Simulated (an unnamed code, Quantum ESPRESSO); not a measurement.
# PrP (Fm-3m): what goes wrong in a phonon run, part 2 of 2

Wanted: the program's answer to mistakes in the inputs for PrP (Fm-3m).

Quantum ESPRESSO 7.5; DFT PBEsol, scalar-relativistic, plane waves, PseudoDojo norm-conserving, 4f in core pseudopotentials.

So far. Step 3 (Linear response on the mesh): The acoustic modes at Γ come out as far as 5.2 cm⁻¹ from zero, where they should vanish, a small numerical error.

## (7) Zone-centre response: one k-point

The response is run on the faulty ground state of the step before.

It starts from a fresh copy of the ground state of step 6.

Input file ph.in:

```
phonons
 &inputph
    prefix='x',
    outdir='./tmp',
    fildyn='b.dyn',
    tr2_ph=1.0d-18,
    alpha_mix(1)=0.4,
    nmix_ph=8,
    niter_ph=50,
 /
0.000000000 0.000000000 0.000000000
```

Run with:

```console
OMP_NUM_THREADS=1 mpirun -n 4 ph.x -nk 1 -in ph.in > ph.out
```

Output:

```text
[banners, grids, parts of the stress and lines that vanish by symmetry left out]
[banner, memory and clock lines left out]
Program PHONON v.7.5

     ./tmp/x.save/

     IMPORTANT: XC functional enforced from input :
     Exchange-correlation= PBESOL
                           (   1   4  10   8   0   0   0)
     Any further DFT definition will be discarded
     Please, verify this is what you really want

     Reading collected, re-writing distributed wavefunctions in ./tmp/

     Number and degeneracy of irreps per q-point
       N         xq(1)         xq(2)         xq(3)   N irreps
       1   0.000000000   0.000000000   0.000000000       6
     No degeneracy

     Calculation of q =    0.0000000   0.0000000   0.0000000

     phonons

     bravais-lattice index     =            0
     lattice parameter (alat)  =       7.8378  a.u.
     unit-cell volume          =     340.4652 (a.u.)^3
     number of atoms/cell      =            2
     number of atomic types    =            2
     kinetic-energy cut-off    =      44.0000  Ry
     charge density cut-off    =     176.0000  Ry
     convergence threshold     =      1.0E-18
     beta                      =       0.4000
     number of iterations used =            8
     Exchange-correlation= PBESOL
                           (   1   4  10   8   0   0   0)

     celldm(1)=    7.83783  celldm(2)=    0.00000  celldm(3)=    0.00000
     celldm(4)=    0.00000  celldm(5)=    0.00000  celldm(6)=    0.00000

     crystal axes: (cart. coord. in units of alat)
               a(1) = ( -0.7071  0.0000  0.7071 )
               a(2) = (  0.0000  0.7071  0.7071 )
               a(3) = ( -0.7071  0.7071  0.0000 )

     reciprocal axes: (cart. coord. in units 2 pi/alat)
               b(1) = ( -0.7071 -0.7071  0.7071 )
               b(2) = (  0.7071  0.7071  0.7071 )
               b(3) = ( -0.7071  0.7071 -0.7071 )

     Atoms inside the unit cell:

     Cartesian axes

     site n.  atom      mass           positions (alat units)
        1  Pr    140.9077   tau(    1) = (   -0.70711    0.70711    0.70711  )
        2  P      30.9738   tau(    2) = (    0.00000    0.00000    0.00000  )

     Computing dynamical matrix for
                    q = (   0.0000000   0.0000000   0.0000000 )

     49 Sym.Ops. (with q -> -q+G )

     G cutoff =  273.8702  (   3360 G-vectors)     FFT grid: ( 36, 36, 36)

     number of k points=     1  Methfessel-Paxton smearing, width (Ry)=  0.0200
                       cart. coord. in units 2pi/alat
        k(    1) = (   0.0000000   0.0000000   0.0000000), wk =   2.0000000

     PseudoPot. # 1 for Pr read from file:
     ./pseudo/Pr.upf
     Pseudo is Norm-conserving + core correction, Zval = 11.0
     Using radial grid of 1772 points,  7 beta functions with:
                l(1) =   0
                l(2) =   0
                l(3) =   1
                l(4) =   1
                l(5) =   2
                l(6) =   2
                l(7) =   3

     PseudoPot. # 2 for P  read from file:
     ./pseudo/P.upf
     Pseudo is Norm-conserving + core correction, Zval =  5.0
     Using radial grid of 1298 points,  6 beta functions with:
                l(1) =   0
                l(2) =   0
                l(3) =   1
                l(4) =   1
                l(5) =   2
                l(6) =   2

     Mode symmetry, O_h (m-3m)  point group:

     k=gamma and q=gamma tricks are used

     Atomic displacements:
     There are    6 irreducible representations

     Representation     1      1 modes -  To be done

     Representation     2      1 modes -  To be done

     Representation     3      1 modes -  To be done

     Representation     4      1 modes -  To be done

     Representation     5      1 modes -  To be done

     Representation     6      1 modes -  To be done

     Alpha used in Ewald sum =   1.7000

     Representation #   1 mode #   1

     Self-consistent Calculation

     Pert. #  1: Fermi energy shift (Ry) =     2.8105E-08     2.1272E-10

      thresh= 1.000E-02 alpha_mix =  0.400 |ddv_scf|^2 =  7.097E-05

     Pert. #  1: Fermi energy shift (Ry) =    -7.0546E-07     5.3584E-07

      thresh= 8.425E-04 alpha_mix =  0.400 |ddv_scf|^2 =  2.326E-04

     Pert. #  1: Fermi energy shift (Ry) =     1.9816E-06    -3.2486E-06

      thresh= 1.525E-03 alpha_mix =  0.400 |ddv_scf|^2 =  6.521E-07

     Pert. #  1: Fermi energy shift (Ry) =    -1.4894E-05     2.3903E-05

      thresh= 8.075E-05 alpha_mix =  0.400 |ddv_scf|^2 =  8.038E-09

     Pert. #  1: Fermi energy shift (Ry) =     1.8266E-04    -2.9234E-04

      thresh= 8.966E-06 alpha_mix =  0.400 |ddv_scf|^2 =  2.104E-09

     Pert. #  1: Fermi energy shift (Ry) =    -1.0412E-03     1.6663E-03

      thresh= 4.586E-06 alpha_mix =  0.400 |ddv_scf|^2 =  4.299E-08

     Pert. #  1: Fermi energy shift (Ry) =     5.4737E-06    -8.7901E-06

      thresh= 2.073E-05 alpha_mix =  0.400 |ddv_scf|^2 =  3.532E-11

     Pert. #  1: Fermi energy shift (Ry) =    -4.2184E-07     6.5023E-07

      thresh= 5.943E-07 alpha_mix =  0.400 |ddv_scf|^2 =  4.600E-11

     Pert. #  1: Fermi energy shift (Ry) =     5.8224E-08    -1.1029E-07

      thresh= 6.782E-07 alpha_mix =  0.400 |ddv_scf|^2 =  1.115E-12

     Pert. #  1: Fermi energy shift (Ry) =     3.6560E-09    -4.8313E-08

      thresh= 1.056E-07 alpha_mix =  0.400 |ddv_scf|^2 =  7.282E-13

     Pert. #  1: Fermi energy shift (Ry) =     3.7475E-08    -1.0406E-08

      thresh= 8.533E-08 alpha_mix =  0.400 |ddv_scf|^2 =  7.130E-14

     Pert. #  1: Fermi energy shift (Ry) =    -4.6219E-07    -3.0401E-07

      thresh= 2.670E-08 alpha_mix =  0.400 |ddv_scf|^2 =  4.138E-14

     Pert. #  1: Fermi energy shift (Ry) =     1.0959E-06     6.6934E-07

      thresh= 2.034E-08 alpha_mix =  0.400 |ddv_scf|^2 =  1.959E-14

     Pert. #  1: Fermi energy shift (Ry) =    -4.1691E-07    -2.7754E-07

      thresh= 1.400E-08 alpha_mix =  0.400 |ddv_scf|^2 =  3.382E-15
[...]
End of self-consistent calculation

     Convergence has been achieved

     Representation #   2 mode #   2

     Self-consistent Calculation

[...]
End of self-consistent calculation

     Convergence has been achieved

     Representation #   3 mode #   3

     Self-consistent Calculation

[...]
End of self-consistent calculation

     Convergence has been achieved

     Representation #   4 mode #   4

     Self-consistent Calculation

[...]
End of self-consistent calculation

     Convergence has been achieved

     Representation #   5 mode #   5

     Self-consistent Calculation

[...]
End of self-consistent calculation

     Convergence has been achieved

     Representation #   6 mode #   6

     Self-consistent Calculation

[...]
Pert. #  1: Fermi energy shift (Ry) =     4.8646E-08     5.4248E-09

      thresh= 8.029E-09 alpha_mix =  0.400 |ddv_scf|^2 =  1.326E-15

     Pert. #  1: Fermi energy shift (Ry) =     8.3360E-09    -6.4164E-09

      thresh= 3.642E-09 alpha_mix =  0.400 |ddv_scf|^2 =  5.347E-16

     Pert. #  1: Fermi energy shift (Ry) =     4.7353E-09     5.8460E-08

      thresh= 2.312E-09 alpha_mix =  0.400 |ddv_scf|^2 =  2.164E-16

     Pert. #  1: Fermi energy shift (Ry) =     8.1543E-08    -2.1680E-07

      thresh= 1.471E-09 alpha_mix =  0.400 |ddv_scf|^2 =  5.584E-16

     Pert. #  1: Fermi energy shift (Ry) =     1.0956E-08     8.7804E-09

      thresh= 2.363E-09 alpha_mix =  0.400 |ddv_scf|^2 =  7.406E-18

     Pert. #  1: Fermi energy shift (Ry) =     1.2936E-08    -1.4322E-09

      thresh= 2.721E-10 alpha_mix =  0.400 |ddv_scf|^2 =  3.693E-18

     Pert. #  1: Fermi energy shift (Ry) =     1.4102E-08    -5.3285E-09

      thresh= 1.922E-10 alpha_mix =  0.400 |ddv_scf|^2 =  7.882E-19

     End of self-consistent calculation

     Convergence has been achieved

     Number of q in the star =    1
     List of q in the star:
          1   0.000000000   0.000000000   0.000000000

     Diagonalizing the dynamical matrix

     q = (    0.000000000   0.000000000   0.000000000 )

 **************************************************************************
     freq (    1) =     -30.411751 [THz] =   -1014.426828 [cm-1]
     freq (    2) =     -30.411740 [THz] =   -1014.426449 [cm-1]
     freq (    3) =     -30.411734 [THz] =   -1014.426264 [cm-1]
     freq (    4) =      -0.156683 [THz] =      -5.226396 [cm-1]
     freq (    5) =      -0.156427 [THz] =      -5.217833 [cm-1]
     freq (    6) =      -0.156190 [THz] =      -5.209923 [cm-1]
 **************************************************************************

     Mode symmetry, O_h (m-3m)  point group:

     freq (   1-   1) =      -1014.4  [cm-1]   -->   ?
     freq (   2-   2) =      -1014.4  [cm-1]   -->   ?
     freq (   3-   3) =      -1014.4  [cm-1]   -->   ?
     freq (   4-   4) =         -5.2  [cm-1]   -->   ?
     freq (   5-   5) =         -5.2  [cm-1]   -->   ?
     freq (   6-   6) =         -5.2  [cm-1]   -->   ?
```

The program raised no error, yet the settings are not those of a careful run.

The fault: one k-point; the modes run from -1014 to -5 cm⁻¹, where the sound run has -5 to 212 cm⁻¹.

One point can't stand for the zone of a small cell; the mesh has to be converged.

## (8) Outcome

| Quantity | Value |
| --- | --- |
| Gamma-only wave functions (pw.x) | ran to the end; the pressure is 36.99 GPa against -0.006000 GPa in the sound run |
| Gamma-only wave functions (ph.x) | refused: Error in routine phq_readin (1): cannot start from pw.x data file using Gamma-point tricks |
| One k-point (pw.x) | ran to the end; the pressure is 36.99 GPa against -0.006000 GPa in the sound run |
| One k-point (ph.x) | ran to the end; the modes run from -1014 to -5 cm⁻¹, where the sound run has -5 to 212 cm⁻¹ |

An error message ends the chain for Gamma-only wave functions. It runs on without an error for one k-point; there the results, not the exit status, have to be read.

[Host names and launcher messages were left out of these logs when they were recorded.]

[Logs are printed without paths, hosts, clocks, repeated set-up lines and the standing remarks that a program may print on its own settings, such as how far it seeks lower states.]

[Hosts, paths, dates, database ids (printed as entryN), source tags and the programs' standing remarks are cut or masked in the printed files.]
